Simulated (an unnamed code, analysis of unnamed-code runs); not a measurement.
# V_Br (+1) in a 90-atom cell of LiBr (Fm-3m)

Wanted: the geometry of V_Br at charge +1 in LiBr (Fm-3m), and the states that it brings. We take a cell of 90 host atoms with 1 Br taken out.

Calculated with the unnamed code; plane-wave PAW DFT, PBE; relaxation and single points of a defect supercell at fixed charge in a uniform background.

### Step 1. Starting point

The cell holds 89 atoms: 45 Li and 44 Br. Cell: a = 11.686 Å, b = 11.686 Å, c = 19.477 Å, α = 60.0°, β = 60.0°, γ = 60.0°. It derives from LiBr (space group Fm-3m). Nearest the centre at fractional (0.500, 0.500, 0.500): Li56 at 2.75 Å, Li76 at 2.75 Å, Li84 at 2.75 Å, Li46 at 2.75 Å, Li54 at 2.75 Å, Li74 at 2.75 Å, Br47 at 3.90 Å, Br18 at 3.90 Å. The cell carries charge +1.

Structure file:

```xyz
89
Lattice="0.0000 8.2633 8.2633 8.2633 0.0000 8.2633 13.7722 13.7722 0.0000" Properties=species:S:1:pos:R:3 pbc="T T T"
Li    0.0000    0.0000    0.0000
Br    2.7544    2.7544    2.7544
Li    2.7544    2.7544    0.0000
Br    5.5089    5.5089    2.7544
Li    5.5089    5.5089    0.0000
Br    8.2633    8.2633    2.7544
Li    8.2633    8.2633    0.0000
Br   11.0178   11.0178    2.7544
Li   11.0178   11.0178    0.0000
Br   13.7722   13.7722    2.7544
Li    2.7544    0.0000    2.7544
Br    5.5089    2.7544    5.5089
Li    5.5089    2.7544    2.7544
Br    8.2633    5.5089    5.5089
Li    8.2633    5.5089    2.7544
Br   11.0178    8.2633    5.5089
Li   11.0178    8.2633    2.7544
Br   13.7722   11.0178    5.5089
Li   13.7722   11.0178    2.7544
Br   16.5266   13.7722    5.5089
Li    5.5089    0.0000    5.5089
Br    8.2633    2.7544    8.2633
Li    8.2633    2.7544    5.5089
Br   11.0178    5.5089    8.2633
Li   11.0178    5.5089    5.5089
Br   13.7722    8.2633    8.2633
Li   13.7722    8.2633    5.5089
Br   16.5266   11.0178    8.2633
Li   16.5266   11.0178    5.5089
Br   19.2811   13.7722    8.2633
Li    0.0000    2.7544    2.7544
Br    2.7544    5.5089    5.5089
Li    2.7544    5.5089    2.7544
Br    5.5089    8.2633    5.5089
Li    5.5089    8.2633    2.7544
Br    8.2633   11.0178    5.5089
Li    8.2633   11.0178    2.7544
Br   11.0178   13.7722    5.5089
Li   11.0178   13.7722    2.7544
Br   13.7722   16.5266    5.5089
Li    2.7544    2.7544    5.5089
Br    5.5089    5.5089    8.2633
Li    5.5089    5.5089    5.5089
Br    8.2633    8.2633    8.2633
Li    8.2633    8.2633    5.5089
Li   11.0178   11.0178    5.5089
Br   13.7722   13.7722    8.2633
Li   13.7722   13.7722    5.5089
Br   16.5266   16.5266    8.2633
Li    5.5089    2.7544    8.2633
Br    8.2633    5.5089   11.0178
Li    8.2633    5.5089    8.2633
Br   11.0178    8.2633   11.0178
Li   11.0178    8.2633    8.2633
Br   13.7722   11.0178   11.0178
Li   13.7722   11.0178    8.2633
Br   16.5266   13.7722   11.0178
Li   16.5266   13.7722    8.2633
Br   19.2811   16.5266   11.0178
Li    0.0000    5.5089    5.5089
Br    2.7544    8.2633    8.2633
Li    2.7544    8.2633    5.5089
Br    5.5089   11.0178    8.2633
Li    5.5089   11.0178    5.5089
Br    8.2633   13.7722    8.2633
Li    8.2633   13.7722    5.5089
Br   11.0178   16.5266    8.2633
Li   11.0178   16.5266    5.5089
Br   13.7722   19.2811    8.2633
Li    2.7544    5.5089    8.2633
Br    5.5089    8.2633   11.0178
Li    5.5089    8.2633    8.2633
Br    8.2633   11.0178   11.0178
Li    8.2633   11.0178    8.2633
Br   11.0178   13.7722   11.0178
Li   11.0178   13.7722    8.2633
Br   13.7722   16.5266   11.0178
Li   13.7722   16.5266    8.2633
Br   16.5266   19.2811   11.0178
Li    5.5089    5.5089   11.0178
Br    8.2633    8.2633   13.7722
Li    8.2633    8.2633   11.0178
Br   11.0178   11.0178   13.7722
Li   11.0178   11.0178   11.0178
Br   13.7722   13.7722   13.7722
Li   13.7722   13.7722   11.0178
Br   16.5266   16.5266   13.7722
Li   16.5266   16.5266   11.0178
Br   19.2811   19.2811   13.7722
```

The host's dielectric constants go in as inputs: 3.56 for the electrons alone, 12.63 with the ions, from a response run on this crystal (DFPT, PBEsol) at that run's own cell.

The cell's shortest repeat is 11.7 Å.

### Step 2. Relaxation, PBE

Each atom starts 0.05 Å or so off its site in a random direction: a symmetric start keeps its symmetry, and would miss off-centre moves and Jahn–Teller distortions. Forces are taken at the zone centre alone. The cell holds 1 electron fewer than the neutral one, with a uniform background that keeps it neutral on the whole.

File qp1.relax_smeared/input.yaml:

```yaml
crystal:
  lattice:
    - [0.0, 2.75444022, 2.75444022]
    - [2.75444022, 0.0, 2.75444022]
    - [2.75444022, 2.75444022, 0.0]
  atoms:
    - { symbol: Li, position: [0.0, 0.0, 0.0] }
    - { symbol: Br, position: [0.5, 0.5, 0.5] }
  supercell: [3, 3, 5]
  defects: [{ vacancy: 45 }]
total_charge: 1
basis:
  ecutwfc: 420
  xc_grid: 2
hamiltonian:
  xc: pbe
kpoints:
  mp_grid: { grid: [1, 1, 1] }
scf:
  occupations: { method: fermi_dirac, width: 0.01 }
  max_iter: 80
output:
  forces: true
  charged_corrections: { epsilon: 3.56, static_epsilon: 12.63 }
relax:
  f_tol: 0.01
  max_steps: 80
  random_displacement: { amplitude: 0.05, seed: 7 }
checkpoint:
  write: "../qp1.relax_smeared.run"
  compress: false
  write_wavefunctions: true
  write_every: 100000
```

On the command line:

```sh
dft run input.yaml --threads 4 --pin off --max-ram 7536MiB --backend cpu --events-out ev --progress --plain --runs-dir out
```

Numbers of over 12 decimals in the logs are rounded to 6 here.

Log:

```text
[... repeated set-up lines and file paths are left out, and long positions are rounded to six places ...]
Engine: dft, x86_64-unknown-linux-gnu
Pseudopotentials: kind: paw
Pseudopotential: Li, paw, valence charge 3, recommended cutoff 420 eV (normal), Li.paw
Pseudopotential: Br, paw, valence charge 7, recommended cutoff 420 eV (normal), Br.paw
Functional definition: PBE
  parameter kappa = 0.804
  parameter beta = 0.066725
  exchange = pbe_x(kappa = kappa, mu = beta*pi^2/3)
  correlation = pbe_c(beta = beta)
Crystal: 89 atoms, lattice volume = 1880.800 Å³
Basis set: ecut = 420 eV, 36763 PW (Γ), exchange–correlation on 160×160×270 points (8 copies of the dense FFT grid, shifted against one another)
Bands: 310, of which v1, the nominal top of the filled ones, is band 221 counted from 1 (220 counted from 0)
Symmetry: 1 space group operations
k-points: 1
Non-local potential: Li, projectors of the file, l = 0: 3, l = 1: 2, l = 2: 1
Non-local potential: Br, projectors of the file, l = 0: 2, l = 1: 2, l = 2: 2
PAW form: soft (Blöchl's): semilocal exchange-correlation on the pseudo side does not see the compensation charge
PAW one-centre angular grid: Li, 110 points (default); XC on 64 Gauss nodes
PAW one-centre angular grid: Br, 110 points (default); XC on 64 Gauss nodes
Initial density: superposition of atomic densities (neutral atoms scaled as one to the charged cell's electrons: chi_scale 0, normalization atom), corrected by the library's trained network
Initial wavefunctions: pseudopotential atomic-orbital guess
Functional: x = pbe(κ = 0.804, μ = 0.219515), c = pbe(β = 0.066725)
SCF iter   1: F=—  HF=-131809.545390 eV  |F-HF|=—  |Δ(HF+E_count)|=         —  Δρ=1.77e-3  dr2=2.25e-1  ethr=1.77e-3  ⟨swp⟩=7.0  Hψ=1442  notcnv=0  defer=59
preconditioner: auto → Resta (q_TF=auto, 2.143 Å⁻¹)  ε∞=2.9  [insulator: Δε(μ)=3.170 eV  Ē_g=11.720 eV  σ=0.010 eV  W_gap=1.00  n_scr=304 (ndim 8)  ℏωp=16.1 eV  f_vac=0.005  D(μ)=0.00/eV (n_scr^D=0)  ε∞_Penn≈2.9]
SCF iter   2: F=—  HF=-131809.497243 eV  |F-HF|=—  |Δ(HF+E_count)|=   4.81e-2  Δρ=8.52e-4  dr2=5.35e-2  ethr=5.10e-5  ⟨swp⟩=3.0  Hψ=543  notcnv=0  defer=83
SCF iter   3: F=—  HF=-131809.496639 eV  |F-HF|=—  |Δ(HF+E_count)|=   6.04e-4  Δρ=3.26e-4  dr2=8.71e-3  ethr=1.21e-5  ⟨swp⟩=5.0  Hψ=375  notcnv=0  defer=83
SCF iter   4: F=—  HF=-131809.504282 eV  |F-HF|=—  |Δ(HF+E_count)|=   7.64e-3  Δρ=9.51e-5  dr2=3.75e-4  ethr=1.97e-6  ⟨swp⟩=4.0  Hψ=421  notcnv=0  defer=83
SCF iter   5: F=—  HF=-131809.506663 eV  |F-HF|=—  |Δ(HF+E_count)|=   2.38e-3  Δρ=2.52e-5  dr2=3.56e-5  ethr=8.50e-8  ⟨swp⟩=4.0  Hψ=494  notcnv=0  defer=83
SCF iter   6: F=—  HF=-131809.506756 eV  |F-HF|=—  |Δ(HF+E_count)|=   9.35e-5  Δρ=8.09e-6  dr2=2.66e-6  ethr=8.06e-9  ⟨swp⟩=2.0  Hψ=409  notcnv=0  defer=83
SCF iter   7: F=-131809.506760 eV  HF=-131809.506760 eV  |F-HF|=1.02e-7  |Δ(HF+E_count)|=   4.11e-6  Δρ=1.96e-6  dr2=1.71e-7  ethr=5.66e-10  ⟨swp⟩=5.0  Hψ=889  notcnv=0
SCF 1 converged in 7 iterations: F = -131809.506760 eV  dr2 = 1.71e-7
  greatest PAW one-centre occupation: 1.000 electrons in one spin orbital (limit 2), on the Li atom at site 53 (counted from 0), in its partial waves of l = 0
relax step   1: F+E_penalty+E_count = -131809.50676037 eV  Δ(F+E_penalty+E_count) = +0.000e0 eV  max|allowed force component| = 6.926e-1 eV/Å  Δτ_max = 0.0000 Å  (7 SCF iters, dr2 threshold 2.50e-6 eV, accepted)
[... the SCF cycles and remarks between the steps are left out from here to the last step ...]
relax step   2: F+E_penalty+E_count = -131810.36255589 eV  Δ(F+E_penalty+E_count) = -8.558e-1 eV  max|allowed force component| = 1.999e-1 eV/Å  Δτ_max = 0.1949 Å  (5 SCF iters, dr2 threshold 3.00e-5 eV, accepted)
relax step   3: F+E_penalty+E_count = -131810.48680054 eV  Δ(F+E_penalty+E_count) = -1.242e-1 eV  max|allowed force component| = 9.547e-2 eV/Å  Δτ_max = 0.2000 Å  (6 SCF iters, dr2 threshold 2.50e-6 eV, accepted)
relax step   4: F+E_penalty+E_count = -131810.50578274 eV  Δ(F+E_penalty+E_count) = -1.898e-2 eV  max|allowed force component| = 2.133e-2 eV/Å  Δτ_max = 0.0709 Å  (6 SCF iters, dr2 threshold 7.59e-7 eV, accepted)
SCF iter   1: F=—  HF=-131810.507659 eV  |F-HF|=—  |Δ(HF+E_count)|=         —  Δρ=5.06e-4  dr2=3.16e-3  ethr=9.28e-6  ⟨swp⟩=6.0  Hψ=781  notcnv=0  defer=80
SCF iter   2: F=—  HF=-131810.508032 eV  |F-HF|=—  |Δ(HF+E_count)|=   3.73e-4  Δρ=2.71e-4  dr2=7.97e-4  ethr=7.16e-7  ⟨swp⟩=1.0  Hψ=357  notcnv=0  defer=80
SCF iter   3: F=—  HF=-131810.508218 eV  |F-HF|=—  |Δ(HF+E_count)|=   1.87e-4  Δρ=3.22e-5  dr2=2.07e-5  ethr=1.80e-7  ⟨swp⟩=2.0  Hψ=289  notcnv=0  defer=80
SCF iter   4: F=—  HF=-131810.509472 eV  |F-HF|=—  |Δ(HF+E_count)|=   1.25e-3  Δρ=7.18e-6  dr2=1.04e-6  ethr=4.69e-9  ⟨swp⟩=2.0  Hψ=451  notcnv=0  defer=80
SCF iter   5: F=-131810.509473 eV  HF=-131810.509473 eV  |F-HF|=2.90e-8  |Δ(HF+E_count)|=   1.04e-6  Δρ=1.79e-6  dr2=8.26e-8  ethr=2.26e-11  ⟨swp⟩=4.0  Hψ=888  notcnv=0
SCF 5 converged in 5 iterations: F = -131810.509473 eV  dr2 = 8.26e-8
relax step   5: F+E_penalty+E_count = -131810.50947280 eV  Δ(F+E_penalty+E_count) = -3.690e-3 eV  max|allowed force component| = 3.069e-3 eV/Å  Δτ_max = 0.0138 Å  (5 SCF iters, accepted)
NSCF: frozen V_eff on 1 k-points
the band table was solved once a step of the walk had ended and its energy, with any forces and stress, was formed, with the checks that follow a solve (1561 applications of the Hamiltonian). They found nothing against the state; [...]
SCF converged after 5 iterations
Free energy (F): -131810.509473 eV
Harris-Foulkes:  -131810.509473 eV  (|F-HF|=2.90e-8)
Internal energy: -131810.509473 eV  (E = F + TS)
E sigma→0 (E₀):  -131810.509473 eV
Fermi energy:    4.187428 eV
--- Per-component energies (eV) ---
  E_band       = -4638.977157
  E_kinetic    = 6866.835840
  E_local      = -14416.170002  (includes V_loc(G=0)·N_el)
  E_nonlocal   = 1597.644813
  E_hartree    = 3804.044355
  E_xc         = -12146.913248
  E_vxc        = -5212.343761  (∫ρ·V_xc dr)
  E_paw        = -99795.659817  (= ΣΔE_a)
  E_vpaw       = -1083.039233  (= ΣTr[D̂ρ^β])
  E_aug_tail   = 0.000239  (compensation charges beyond the density's cutoff)
  E_ewald      = -17720.291654
  E_smearing   = -0.000000  (= −TS)
  E_closure    = -0.000000  (closes the sum)
  E_deformation_potential = 10.375155  (in the stress; not in F)
  Σ components = -131810.509473   (vs F -131810.509473, Δ=0.00e0)
--- Forces (eV/Å), atoms counted from 1 ---
  atom   1  Li     0.00028144     0.00011262     0.00010077
  atom   2  Br    -0.00151577    -0.00161344     0.00199766
  [... 15 atoms left out ...]
  atom  18  Br     0.00301545     0.00136997    -0.00300115
  [... 7 atoms left out ...]
  atom  26  Br     0.00043850     0.00050139    -0.00016170
  [... 19 atoms left out ...]
  atom  46  Li    -0.00001059     0.00006573     0.00083974
  atom  47  Br     0.00296964     0.00303991    -0.00150039
  [... 6 atoms left out ...]
  atom  54  Li    -0.00073492     0.00106934    -0.00009678
  atom  55  Br     0.00042497     0.00021579    -0.00062579
  atom  56  Li    -0.00172675     0.00037827     0.00020659
  [... 17 atoms left out ...]
  atom  74  Li     0.00157055    -0.00042236     0.00042924
  [... 1 atom left out ...]
  atom  76  Li     0.00073680    -0.00174979    -0.00013763
  [... 7 atoms left out ...]
  atom  84  Li     0.00008814    -0.00011063    -0.00138082
  [... 5 atoms left out ...]
  max |Σ_I F_I| component: 1.65e-5 eV/Å
--- Charged-cell corrections in eV (Makov–Payne, q = +1.000 e, ε = 12.630) ---
  F (periodic)     = -131810.509473  (uncorrected; the corrections below are reported, never added to it)
  E_corr1          = +0.125276  (monopole, q²α_M/2εL)
  F Makov-Payne    = -131810.384197  (F + E_corr1; no measured alignment; for a localised charge, not one spread in a band: unchecked)
  no potential alignment in this run, which stands beside a crystal: run the host's input off dft write-host-input, and read the two finished runs by dft place-levels (neither reads a slab, a wire or a sheet, whose cell leaves a vacuum)
--- Band table (eV) ---
  k-point 0: bands = ["-42.5708", "-42.5703", "-42.5695", "-42.5693", [... 302 left out ...] "10.5701", "10.5794", "10.6169", "10.6216"]
--- Relaxed structure (5 steps of the walk, 5 accepted, 0 SCFs on fresh bases) ---
  F+E_penalty+E_count = -131810.50947280 eV   max|allowed force component| = 3.069e-3 eV/Å
  atoms:
    - { symbol: Li, position: [-0.000418, 0.000331, 5.754204199335389e-5] }
    - { symbol: Br, position: [0.167764, 0.168503, 0.097959] }
    [... 15 atoms left out ...]
    - { symbol: Br, position: [0.174721, 0.501156, 0.694097] }
    [... 7 atoms left out ...]
    - { symbol: Br, position: [0.171821, 0.828094, 0.500029] }
    [... 19 atoms left out ...]
    - { symbol: Li, position: [0.313819, 0.314586, 0.612510] }
    - { symbol: Br, position: [0.500181, 0.500927, 0.694539] }
    [... 6 atoms left out ...]
    - { symbol: Li, position: [0.315412, 0.686232, 0.387594] }
    - { symbol: Br, position: [0.499552, 0.828051, 0.500099] }
    - { symbol: Li, position: [0.313746, 0.684485, 0.612491] }
    [... 17 atoms left out ...]
    - { symbol: Li, position: [0.685405, 0.316138, 0.387599] }
    [... 1 atom left out ...]
    - { symbol: Li, position: [0.683790, 0.314503, 0.612459] }
    [... 7 atoms left out ...]
    - { symbol: Li, position: [0.685372, 0.686150, 0.387541] }
    [... 5 atoms left out ...]
```

The job ended after 32 s (4 threads of Intel Xeon Platinum 8488C (Sapphire Rapids), shared host; peak memory 2.2 GiB; 1.9 min of CPU time).

Step by step:

| step | energy less that of the first step (eV) | largest force component (eV/Å) |
| --- | --- | --- |
| 1 | 0.0000 | 0.6926 |
| 2 | -0.8558 | 0.1999 |
| 3 | -0.9800 | 0.0955 |
| 4 | -0.9990 | 0.0213 |
| 5 | -1.0027 | 0.0031 |

The atoms that moved most (Å, from the sites as typed, ahead of the random displacement, the mean shift of all atoms taken out):

| atom | dx | dy | dz | length |
| --- | --- | --- | --- | --- |
| Li84 | -0.014 | -0.014 | 0.316 | 0.317 |
| Li74 | -0.316 | -0.013 | 0.013 | 0.317 |
| Li54 | -0.013 | -0.316 | 0.014 | 0.317 |
| Li76 | 0.013 | 0.316 | -0.013 | 0.316 |
| Li56 | 0.316 | 0.013 | -0.014 | 0.316 |
| Li46 | 0.014 | 0.014 | -0.316 | 0.316 |
| Li3 | -0.071 | -0.070 | 0.074 | 0.124 |
| Li9 | 0.070 | 0.070 | -0.074 | 0.124 |

The largest force component ends at 0.0031 eV/Å, within the tolerance of 0.01 eV/Å. The energy fell by 1.00 eV, counted from the randomly displaced start.

Neighbours of the ideal centre at the end:

| atom | distance (Å) |
| --- | --- |
| Li74 | 3.067 |
| Li76 | 3.068 |
| Li84 | 3.070 |
| Li46 | 3.071 |
| Li54 | 3.073 |
| Li56 | 3.074 |
| Br73 | 3.786 |
| Br38 | 3.787 |
| Br53 | 3.790 |
| Br18 | 3.791 |
| Br44 | 3.795 |
| Br47 | 3.795 |
| Br65 | 3.826 |
| Br75 | 3.828 |
| Br36 | 3.828 |
| Br55 | 3.832 |

(Continued in part 2 of 2.)

[Logs are printed without paths, hosts, clocks, repeated set-up lines and the standing remarks that a program may print on its own settings, such as how far it seeks lower states.]

[Hosts, paths, dates, database ids (printed as entryN), source tags and the programs' standing remarks are cut or masked in the printed files.]

[A defect's name tells the site on which it was built; relaxed atoms can leave that site.]

[For some hosts the program warned that the k-mesh of the response run may be too coarse for force constants and the static dielectric constant; such warnings are not shown here.]
